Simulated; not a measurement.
# PbF2 (Fm-3m): the host for defect calculations, part 3 of 3

Before any defect goes in: PbF2 (Fm-3m) at rest, and how it screens a charge.

Plane-wave PAW DFT, PBE; relaxation of the host's cell and atoms; PAW set soft_1 (the session's first sound run).

So far, mean electronic dielectric tensor: step 3 (dielectric tensors of the host) 3.35.

### Step 5. Defect free supercell relaxed from displaced atoms

This step: plane-wave PAW DFT, PBE; relaxation of the defect-free supercell from random displacements, a test of the host's stability; PAW set soft_1.

The input, pristine.rattled/input.yaml:

```yaml
crystal:
  lattice:
    - [0.0, 6.0003329297, 6.0003329297]
    - [6.0003329297, 0.0, 6.0003329297]
    - [9.0004993945, 9.0004993945, 0.0]
  atoms:
    - { symbol: Pb, position: [0.0, 0.0, 0.0] }
    - { symbol: F, position: [0.375, 0.375, 0.25] }
    - { symbol: F, position: [0.125, 0.125, 0.0833333333] }
    - { symbol: Pb, position: [0.0, 0.0, 0.3333333333] }
    - { symbol: F, position: [0.375, 0.375, 0.5833333333] }
    - { symbol: F, position: [0.125, 0.125, 0.4166666667] }
    - { symbol: Pb, position: [0.0, 0.0, 0.6666666667] }
    - { symbol: F, position: [0.375, 0.375, 0.9166666667] }
    - { symbol: F, position: [0.125, 0.125, 0.75] }
    - { symbol: Pb, position: [0.0, 0.5, 0.0] }
    - { symbol: F, position: [0.375, 0.875, 0.25] }
    - { symbol: F, position: [0.125, 0.625, 0.0833333333] }
    - { symbol: Pb, position: [0.0, 0.5, 0.3333333333] }
    - { symbol: F, position: [0.375, 0.875, 0.5833333333] }
    - { symbol: F, position: [0.125, 0.625, 0.4166666667] }
    - { symbol: Pb, position: [0.0, 0.5, 0.6666666667] }
    - { symbol: F, position: [0.375, 0.875, 0.9166666667] }
    - { symbol: F, position: [0.125, 0.625, 0.75] }
    - { symbol: Pb, position: [0.5, 0.0, 0.0] }
    - { symbol: F, position: [0.875, 0.375, 0.25] }
    - { symbol: F, position: [0.625, 0.125, 0.0833333333] }
    - { symbol: Pb, position: [0.5, 0.0, 0.3333333333] }
    - { symbol: F, position: [0.875, 0.375, 0.5833333333] }
    - { symbol: F, position: [0.625, 0.125, 0.4166666667] }
    - { symbol: Pb, position: [0.5, 0.0, 0.6666666667] }
    - { symbol: F, position: [0.875, 0.375, 0.9166666667] }
    - { symbol: F, position: [0.625, 0.125, 0.75] }
    - { symbol: Pb, position: [0.5, 0.5, 0.0] }
    - { symbol: F, position: [0.875, 0.875, 0.25] }
    - { symbol: F, position: [0.625, 0.625, 0.0833333333] }
    - { symbol: Pb, position: [0.5, 0.5, 0.3333333333] }
    - { symbol: F, position: [0.875, 0.875, 0.5833333333] }
    - { symbol: F, position: [0.625, 0.625, 0.4166666667] }
    - { symbol: Pb, position: [0.5, 0.5, 0.6666666667] }
    - { symbol: F, position: [0.875, 0.875, 0.9166666667] }
    - { symbol: F, position: [0.625, 0.625, 0.75] }
basis:
  ecutwfc: 420
  xc_grid: 2
hamiltonian:
  xc: pbe
  pseudopotentials: { kind: paw, paw: { folder: soft_1 } }
kpoints:
  mp_grid: { grid: [1, 1, 1] }
scf:
  occupations: { method: fermi_dirac, width: 0.01 }
  max_iter: 100
  lower_state_search: "off"
output:
  forces: true
relax:
  f_tol: 0.015
  max_steps: 120
  random_displacement: { amplitude: 0.06, seed: 8383 }
checkpoint:
  write: "../pristine.rattled.run"
  compress: false
  write_wavefunctions: false
  write_every: 100000
```

Started as:

```console
$ dft run input.yaml --threads 4 --pin off --max-ram 17899MiB --backend cpu --events-out ev --progress --plain --runs-dir out
```

Numbers of over 12 decimals in the logs are rounded to 6 here.

The program printed:

```text
[...]
Crystal: 36 atoms, lattice volume = 648.108 Å³
Basis set: ecut = 420 eV, 12657 PW (Γ), exchange–correlation on 120×120×180 points (8 copies of the dense FFT grid, shifted against one another)
Bands: 204, of which v1, the nominal top of the filled ones, is band 168 counted from 1 (167 counted from 0)
Symmetry: 1 space group operations
k-points: 1
[...]
SCF iter   1: F=—  HF=-162333.046997 eV  |F-HF|=—  |Δ(HF+E_count)|=         —  Δρ=7.26e-2  dr2=2.80e1  ethr=3.10e-3  ⟨swp⟩=6.0  Hψ=763  notcnv=0
[...]
SCF iter  10: F=-162325.050720 eV  HF=-162325.050717 eV  |F-HF|=2.54e-6  |Δ(HF+E_count)|=   5.86e-6  Δρ=1.21e-5  dr2=6.86e-7  ethr=1.67e-9  ⟨swp⟩=4.0  Hψ=627  notcnv=0
SCF 1 converged in 10 iterations: F = -162325.050720 eV  dr2 = 6.86e-7
[...]
relax step   1: F+E_penalty+E_count = -162325.05071974 eV  Δ(F+E_penalty+E_count) = +0.000e0 eV  max|allowed force component| = 4.003e-1 eV/Å  Δτ_max = 0.0000 Å  (10 SCF iters, dr2 threshold 5.63e-6 eV, accepted)
[...]
relax step   2: F+E_penalty+E_count = -162324.77025647 eV  Δ(F+E_penalty+E_count) = +2.805e-1 eV  max|allowed force component| = 7.287e-1 eV/Å  Δτ_max = 0.1951 Å  (8 SCF iters, dr2 threshold 1.00e-5 eV, rejected (line search))
relax step   3: F+E_penalty+E_count = -162325.29438250 eV  Δ(F+E_penalty+E_count) = -2.437e-1 eV  max|allowed force component| = 4.906e-2 eV/Å  Δτ_max = 0.0808 Å  (10 SCF iters, accepted)
relax step   4: F+E_penalty+E_count = -162325.21865500 eV  Δ(F+E_penalty+E_count) = +7.573e-2 eV  max|allowed force component| = 1.228e-1 eV/Å  Δτ_max = 0.0576 Å  (7 SCF iters, rejected (line search))
relax step   5: F+E_penalty+E_count = -162325.29991871 eV  Δ(F+E_penalty+E_count) = -5.536e-3 eV  max|allowed force component| = 1.930e-2 eV/Å  Δτ_max = 0.0161 Å  (8 SCF iters, accepted)
SCF iter   1: F=—  HF=-162325.300758 eV  |F-HF|=—  |Δ(HF+E_count)|=         —  Δρ=1.74e-4  dr2=8.75e-5  ethr=1.46e-7  ⟨swp⟩=2.0  Hψ=418  notcnv=0  defer=29
[...]
SCF iter   6: F=-162325.300266 eV  HF=-162325.300266 eV  |F-HF|=6.00e-9  |Δ(HF+E_count)|=   1.36e-8  Δρ=1.70e-6  dr2=1.44e-8  ethr=2.98e-11  ⟨swp⟩=3.0  Hψ=544  notcnv=0
SCF 6 converged in 6 iterations: F = -162325.300266 eV  dr2 = 1.44e-8
relax step   6: F+E_penalty+E_count = -162325.30026561 eV  Δ(F+E_penalty+E_count) = -3.469e-4 eV  max|allowed force component| = 1.313e-2 eV/Å  Δτ_max = 0.0027 Å  (6 SCF iters, accepted)
SCF converged after 6 iterations
Free energy (F): -162325.300266 eV
[...]
Internal energy: -162325.300266 eV  (E = F + TS)
E sigma→0 (E₀):  -162325.300266 eV
Fermi energy:    6.782140 eV
[...]
--- Forces (eV/Å), atoms counted from 1 ---
  atom   1  Pb     0.01036333    -0.00635413    -0.00376870
  atom   2  F      0.00720496    -0.00117111    -0.00643988
  atom   3  F     -0.00203838    -0.00782825     0.00592488
  atom   4  Pb     0.00228691     0.00480805    -0.00439029
  atom   5  F      0.00468141     0.00535427    -0.00149634
  atom   6  F     -0.00308566    -0.00380637     0.00236100
  atom   7  Pb     0.00084406     0.00473454    -0.00108915
  atom   8  F      0.00448018    -0.00415681    -0.00656617
  atom   9  F     -0.00619050     0.00157734     0.00266662
  atom  10  Pb    -0.01169635     0.01313152     0.00071035
  atom  11  F      0.00137622    -0.00180523    -0.00400961
  atom  12  F     -0.00224419     0.00404907    -0.00187543
  atom  13  Pb    -0.00997464    -0.00332375    -0.00269596
  atom  14  F      0.00037093     0.00007585     0.00126599
  atom  15  F      0.00407924     0.00330431     0.00445133
  atom  16  Pb    -0.00554808    -0.01063937     0.00079709
  atom  17  F      0.00164090     0.00539467    -0.00176136
  atom  18  F      0.00162687     0.00006163     0.00692994
  atom  19  Pb    -0.00498296     0.00002102    -0.00062631
  atom  20  F      0.00452743     0.00305306    -0.00173225
  atom  21  F     -0.00217773     0.00265230     0.00520785
  atom  22  Pb     0.00710560     0.00426372     0.00197630
  atom  23  F      0.00759860     0.00334447    -0.00079577
  atom  24  F     -0.00228214    -0.00430331     0.00183875
  atom  25  Pb    -0.00374029    -0.00519248    -0.00334735
  atom  26  F     -0.00352806     0.00248543    -0.00297758
  atom  27  F      0.00157442    -0.00021809     0.00426027
  atom  28  Pb     0.00383464    -0.00103853     0.00300928
  atom  29  F     -0.00064930     0.00095036     0.00244778
  atom  30  F      0.00193132    -0.00405710    -0.00387738
  atom  31  Pb    -0.00583797    -0.00014129     0.00195029
  atom  32  F     -0.00142975    -0.00097768    -0.00371563
  atom  33  F     -0.00269647    -0.00029853     0.00239846
  atom  34  Pb    -0.00458013    -0.00031793    -0.00051961
  atom  35  F      0.00830736    -0.00198859     0.00122609
  atom  36  F     -0.00113944    -0.00164225     0.00226822
  max |Σ_I F_I| component: 1.23e-5 eV/Å
--- Relaxed structure (6 steps of the walk, 4 accepted, 0 SCFs on fresh bases) ---
  F+E_penalty+E_count = -162325.30026561 eV   max|allowed force component| = 1.313e-2 eV/Å
  atoms:
    - { symbol: Pb, position: [0.003084, -0.000457, -0.001541] }
    - { symbol: F, position: [0.378534, 0.376155, 0.246583] }
    - { symbol: F, position: [0.126352, 0.123288, 0.084209] }
    - { symbol: Pb, position: [0.001538, 0.001020, 0.331696] }
    - { symbol: F, position: [0.377623, 0.376392, 0.579972] }
    - { symbol: F, position: [0.125927, 0.124431, 0.417262] }
    - { symbol: Pb, position: [0.001765, 0.000821, 0.664915] }
    - { symbol: F, position: [0.378849, 0.376085, 0.913464] }
    - { symbol: F, position: [0.125187, 0.125182, 0.750724] }
    - { symbol: Pb, position: [0.000154, 0.501716, -0.001113] }
    - { symbol: F, position: [0.378083, 0.876194, 0.247077] }
    - { symbol: F, position: [0.125631, 0.625291, 0.083536] }
    - { symbol: Pb, position: [0.001574, 0.500862, 0.332461] }
    - { symbol: F, position: [0.377376, 0.875934, 0.580603] }
    - { symbol: F, position: [0.125682, 0.624092, 0.416824] }
    - { symbol: Pb, position: [0.002043, 0.500113, 0.665935] }
    - { symbol: F, position: [0.377077, 0.876578, 0.913487] }
    - { symbol: F, position: [0.125821, 0.623590, 0.750458] }
    - { symbol: Pb, position: [0.501418, 0.000956, -0.001191] }
    - { symbol: F, position: [0.877710, 0.375972, 0.246766] }
    - { symbol: F, position: [0.625200, 0.124430, 0.083808] }
    - { symbol: Pb, position: [0.501814, 0.000203, 0.331844] }
    - { symbol: F, position: [0.877693, 0.375823, 0.579976] }
    - { symbol: F, position: [0.626119, 0.124318, 0.417342] }
    - { symbol: Pb, position: [0.502286, 0.000433, 0.665366] }
    - { symbol: F, position: [0.877300, 0.376957, 0.913695] }
    - { symbol: F, position: [0.625663, 0.124124, 0.750492] }
    - { symbol: Pb, position: [0.501890, 0.499676, -0.001223] }
    - { symbol: F, position: [0.877273, 0.876295, 0.247198] }
    - { symbol: F, position: [0.626801, 0.624596, 0.083527] }
    - { symbol: Pb, position: [0.501512, 0.500295, 0.332295] }
    - { symbol: F, position: [0.877739, 0.876594, 0.580492] }
    - { symbol: F, position: [0.625991, 0.624396, 0.417129] }
    - { symbol: Pb, position: [0.501599, 0.500790, 0.665578] }
    - { symbol: F, position: [0.878393, 0.875297, 0.913617] }
    - { symbol: F, position: [0.626043, 0.624384, 0.750301] }
```

Elapsed: 14 s, on 4 threads of Arm Neoverse V2, shared host; peak memory 0.76 GiB; 52 s of CPU time.

Step by step:

```csv
step,energy less that of the first step (eV),largest force component (eV/Å)
1,0.0000,0.4003
2,0.2805,0.7287
3,-0.2437,0.0491
4,-0.1679,0.1228
5,-0.2492,0.0193
6,-0.2495,0.0131
```

Relaxation steps 2, 4 were tried and not accepted.

The atoms that moved most (Å, from the sites as typed, ahead of the random displacement, the mean shift of all atoms taken out):

```csv
atom,dx,dy,dz,length
F3,0.007,0.017,-0.015,0.024
F2,-0.014,-0.009,0.015,0.023
F23,-0.016,-0.013,0.008,0.022
F9,0.017,0.008,-0.011,0.022
F8,-0.013,-0.005,0.017,0.022
F5,-0.012,-0.014,0.011,0.022
F24,0.011,0.014,-0.010,0.021
F20,-0.014,-0.012,0.009,0.020
```

Final coordinates:

```xyz
36
Lattice="0.0000 6.0003 6.0003 6.0003 0.0000 6.0003 9.0005 9.0005 0.0000" Properties=species:S:1:pos:R:3 pbc="T T T"
Pb   -0.0166    0.0046    0.0158
F     4.4764    4.4907    4.5284
F     1.4977    1.5161    1.4979
Pb    2.9916    2.9947    0.0154
F     7.4785    7.4859    4.5243
F     4.5022    4.5112    1.5022
Pb    5.9895    5.9952    0.0155
F    10.4783   10.4948    4.5299
F     7.5080    7.5081    1.5023
Pb    3.0004   -0.0091    3.0114
F     7.4813    4.4924    7.5261
F     4.5038    1.5057    4.5058
Pb    5.9977    3.0018    3.0148
F    10.4816    7.4901    7.5203
F     7.4964    4.5058    4.4989
Pb    8.9946    6.0060    3.0131
F    13.4816   10.4844    7.5223
F    10.4962    7.5095    4.4967
Pb   -0.0050    2.9980    3.0144
F     4.4770    7.4876    7.5225
F     1.5009    4.5057    4.4980
Pb    2.9880    5.9978    3.0123
F     7.4751   10.4865    7.5215
F     4.5022    7.5132    4.5029
Pb    5.9912    9.0025    3.0165
F    10.4856   13.4878    7.5260
F     7.4996   10.5090    4.4990
Pb    2.9872    3.0005    6.0097
F     7.4830    7.4888   10.5220
F     4.4996    4.5128    7.5088
Pb    5.9928    6.0001    6.0112
F    10.4846   10.4914   10.5266
F     7.5010    7.5105    7.5027
Pb    8.9954    9.0003    6.0147
F    13.4751   13.4937   10.5227
F    10.4996   10.5096    7.5030
```

The relaxation ends 6.9 meV an atom lower than the displaced start, with a largest force component of 0.013 eV/Å.

### Step 6. Host on a dense mesh

This step: plane-wave PAW DFT, PBE; single point of the defect-free host, a test of the k-point sampling; PAW set soft_1.

System of this step: PbF2 (Fm-3m). The structure is cubic, space group Fm-3m (No. 225). The conventional cell has a = 6.000 Å, b = 6.000 Å, c = 6.000 Å, α = 90.00°, β = 90.00°, γ = 90.00°. Pb has 8 F at 2.60 Å nearest. Nearest to F lie 4 Pb at 2.60 Å. Farther neighbours and most contacts between anions are not listed.

The input, dense/input.yaml:

```yaml
crystal:
  lattice:
    - [0.0, 3.0001664648, 3.0001664648]
    - [3.0001664648, 0.0, 3.0001664648]
    - [3.0001664648, 3.0001664648, 0.0]
  atoms:
    - { symbol: Pb, position: [0.0, 0.0, 0.0] }
    - { symbol: F, position: [0.75, 0.75, 0.75] }
    - { symbol: F, position: [0.25, 0.25, 0.25] }
basis:
  ecutwfc: 420
  xc_grid: 2
hamiltonian:
  xc: pbe
  pseudopotentials: { kind: paw, paw: { folder: soft_1 } }
kpoints:
  mp_grid: { grid: [8, 8, 8] }
scf:
  occupations: { method: fermi_dirac, width: 0.01 }
  max_iter: 100
  lower_state_search: "off"
checkpoint:
  write: "../dense.run"
  compress: false
  write_wavefunctions: false
  write_every: 100000
```

The program printed:

```text
[...]
Crystal: 3 atoms, lattice volume = 54.009 Å³
Basis set: ecut = 420 eV, 1067 PW (Γ), exchange–correlation on 60×60×60 points (8 copies of the dense FFT grid, shifted against one another)
Bands: 18, of which v1, the nominal top of the filled ones, is band 14 counted from 1 (13 counted from 0)
Symmetry: 48 space group operations
[...]
k-points: 29 of 512
[...]
SCF iter   1: F=—  HF=-13527.807350 eV  |F-HF|=—  |Δ(HF+E_count)|=         —  Δρ=7.27e-2  dr2=2.34e0  ethr=3.10e-3  ⟨swp⟩=6.4  Hψ=2767  notcnv=0
[...]
SCF iter   7: F=-13527.139437 eV  HF=-13527.139437 eV  |F-HF|=3.84e-9  |Δ(HF+E_count)|=   4.97e-8  Δρ=5.34e-6  dr2=7.45e-9  ethr=3.57e-10  ⟨swp⟩=3.0  Hψ=1355  notcnv=0
SCF 1 converged in 7 iterations: F = -13527.139437 eV  dr2 = 7.45e-9
[...]
SCF converged after 7 iterations
Free energy (F): -13527.139437 eV
[...]
Internal energy: -13527.139437 eV  (E = F + TS)
E sigma→0 (E₀):  -13527.139437 eV
Fermi energy:    6.796484 eV
[...]
```

Elapsed: 0.39 s, on 4 threads; peak memory 0.3 GiB; 1.2 s of CPU time.

### Step 7. Defect free supercell at the zone centre

The supercell is run at the zone centre, to see how far that sampling misses the dense mesh.

System of this step: PbF2 (Fm-3m). Symmetry: Fm-3m, No. 225, cubic system. Conventional cell: a = 6.000 Å, b = 6.000 Å, c = 6.000 Å, α = 90.00°, β = 90.00°, γ = 90.00°. Pb has 8 F at 2.60 Å nearest. Nearest to F lie 4 Pb at 2.60 Å. Farther neighbours and most contacts between anions are not listed.

pristine.sampling_gamma/input.yaml, as its differences from pristine.rattled/input.yaml of step 5:

```diff
@@ -54,10 +54,4 @@
   lower_state_search: "off"
-output:
-  forces: true
-relax:
-  f_tol: 0.015
-  max_steps: 120
-  random_displacement: { amplitude: 0.06, seed: 8383 }
 checkpoint:
-  write: "../pristine.rattled.run"
+  write: "../pristine.sampling_gamma.run"
   compress: false
```

The program printed:

```text
[...]
Crystal: 36 atoms, lattice volume = 648.108 Å³
Basis set: ecut = 420 eV, 12657 PW (Γ), exchange–correlation on 120×120×180 points (8 copies of the dense FFT grid, shifted against one another)
Bands: 204, of which v1, the nominal top of the filled ones, is band 168 counted from 1 (167 counted from 0)
Symmetry: 48 space group operations
[...]
k-points: 1
[...]
SCF iter   1: F=—  HF=-162333.263913 eV  |F-HF|=—  |Δ(HF+E_count)|=         —  Δρ=7.26e-2  dr2=2.80e1  ethr=3.10e-3  ⟨swp⟩=7.0  Hψ=764  notcnv=0
[...]
SCF iter   3: F=—  HF=-162325.183235 eV  |F-HF|=—  |Δ(HF+E_count)|=   6.20e-1  Δρ=1.23e-2  dr2=1.15e0  ethr=1.38e-3  ⟨swp⟩=3.0  Hψ=399  notcnv=0  defer=19
automatic band count: iteration 3 solves 194 bands in place of 204: the levels show a gap, and the empty bands left out lie too high to hold charge; the band table lists the bands solved (type scf.n_extra_bands for more)
SCF iter   4: F=—  HF=-162325.257713 eV  |F-HF|=—  |Δ(HF+E_count)|=   7.45e-2  Δρ=6.07e-3  dr2=3.64e-1  ethr=3.41e-4  ⟨swp⟩=4.0  Hψ=290  notcnv=0  defer=19
[...]
SCF iter   9: F=-162325.285526 eV  HF=-162325.285526 eV  |F-HF|=4.00e-8  |Δ(HF+E_count)|=   2.76e-6  Δρ=1.20e-6  dr2=7.00e-9  ethr=2.98e-11  ⟨swp⟩=4.0  Hψ=508  notcnv=0
SCF 1 converged in 9 iterations: F = -162325.285526 eV  dr2 = 7.00e-9
[...]
SCF converged after 9 iterations
Free energy (F): -162325.285526 eV
[...]
Internal energy: -162325.285526 eV  (E = F + TS)
E sigma→0 (E₀):  -162325.285526 eV
Fermi energy:    6.791960 eV
[...]
```

Run time: 2.1 s. Hardware: 4 threads; peak memory 0.75 GiB.

### Step 8. Defect free supercell at the quarter point

The supercell is run at one point off the zone centre, to see how far that sampling misses the dense mesh.

pristine.sampling_quarter/input.yaml, as its differences from pristine.sampling_gamma/input.yaml of step 7:

```diff
@@ -49,3 +49,3 @@
 kpoints:
-  mp_grid: { grid: [1, 1, 1] }
+  mp_grid: { grid: [1, 1, 1], shift: [0.25, 0.25, 0.25] }
 scf:
@@ -55,3 +55,3 @@
 checkpoint:
-  write: "../pristine.sampling_gamma.run"
+  write: "../pristine.sampling_quarter.run"
   compress: false
```

The program printed:

```text
[...]
Crystal: 36 atoms, lattice volume = 648.108 Å³
Basis set: ecut = 420 eV, 12657 PW (Γ), exchange–correlation on 120×120×180 points (8 copies of the dense FFT grid, shifted against one another)
Bands: 204, of which v1, the nominal top of the filled ones, is band 168 counted from 1 (167 counted from 0)
Symmetry: 48 space group operations
[...]
k-points: 1
[...]
SCF iter   1: F=—  HF=-162333.566679 eV  |F-HF|=—  |Δ(HF+E_count)|=         —  Δρ=7.28e-2  dr2=2.82e1  ethr=3.10e-3  ⟨swp⟩=6.0  Hψ=760  notcnv=0
[...]
SCF iter   9: F=-162325.547890 eV  HF=-162325.547890 eV  |F-HF|=6.72e-8  |Δ(HF+E_count)|=   3.91e-6  Δρ=1.50e-6  dr2=1.33e-8  ethr=2.98e-11  ⟨swp⟩=2.0  Hψ=558  notcnv=0
SCF 1 converged in 9 iterations: F = -162325.547890 eV  dr2 = 1.33e-8
[...]
SCF converged after 9 iterations
Free energy (F): -162325.547890 eV
[...]
Internal energy: -162325.547890 eV  (E = F + TS)
E sigma→0 (E₀):  -162325.547890 eV
Fermi energy:    6.852510 eV
[...]
```

Wall time 2.2 s (4 threads); peak memory 0.96 GiB; 7.8 s of CPU time.

### Step 9. What came out

```yaml
primitive_cell_vectors_lengths: 4.243, 4.243, 4.243 Å
electronic_dielectric_constant: 3.35
static_dielectric_constant: 55.47
gap_on_the_k_mesh_of_the_response_run_pbesol: 4.37 eV
supercell_relaxed_in_its_symmetry_less_the_displaced_and_relaxed_one: -0.001 eV
energy_an_atom_at_the_zone_centre_alone_less_that_on_the_dense_mesh: 0.011 eV
energy_an_atom_at_one_point_at_less_that_on_the_dense_mesh: 0.003 eV
```

**Reading.** Step 4: From the first step to the last the energy fell by 0.015 eV, and the largest move was 0.018 Å (F32 and 23 other atoms alike). Step 5: The energy fell by 0.250 eV from the randomly displaced start; against the sites as typed, F3 ends farthest off, by 0.02 Å, once the mean shift is taken out. The displaced cell ends within 0.01 eV of the symmetric one relaxed in its symmetry, so no lower structure shows in this supercell. The k-mesh can miss the band edges, so this gap is an upper bound at this level. All at zero temperature.

[Logs are printed without paths, hosts, clocks, repeated set-up lines and the standing remarks that a program may print on its own settings, such as how far it seeks lower states.]

[Hosts, paths, dates, database ids (printed as entryN), source tags and the programs' standing remarks are cut or masked in the printed files.]

[Runs of the host that timed out are not shown.]

[For some hosts the program warned that the k-mesh of the response run may be too coarse for force constants and the static dielectric constant; such warnings are not always shown.]
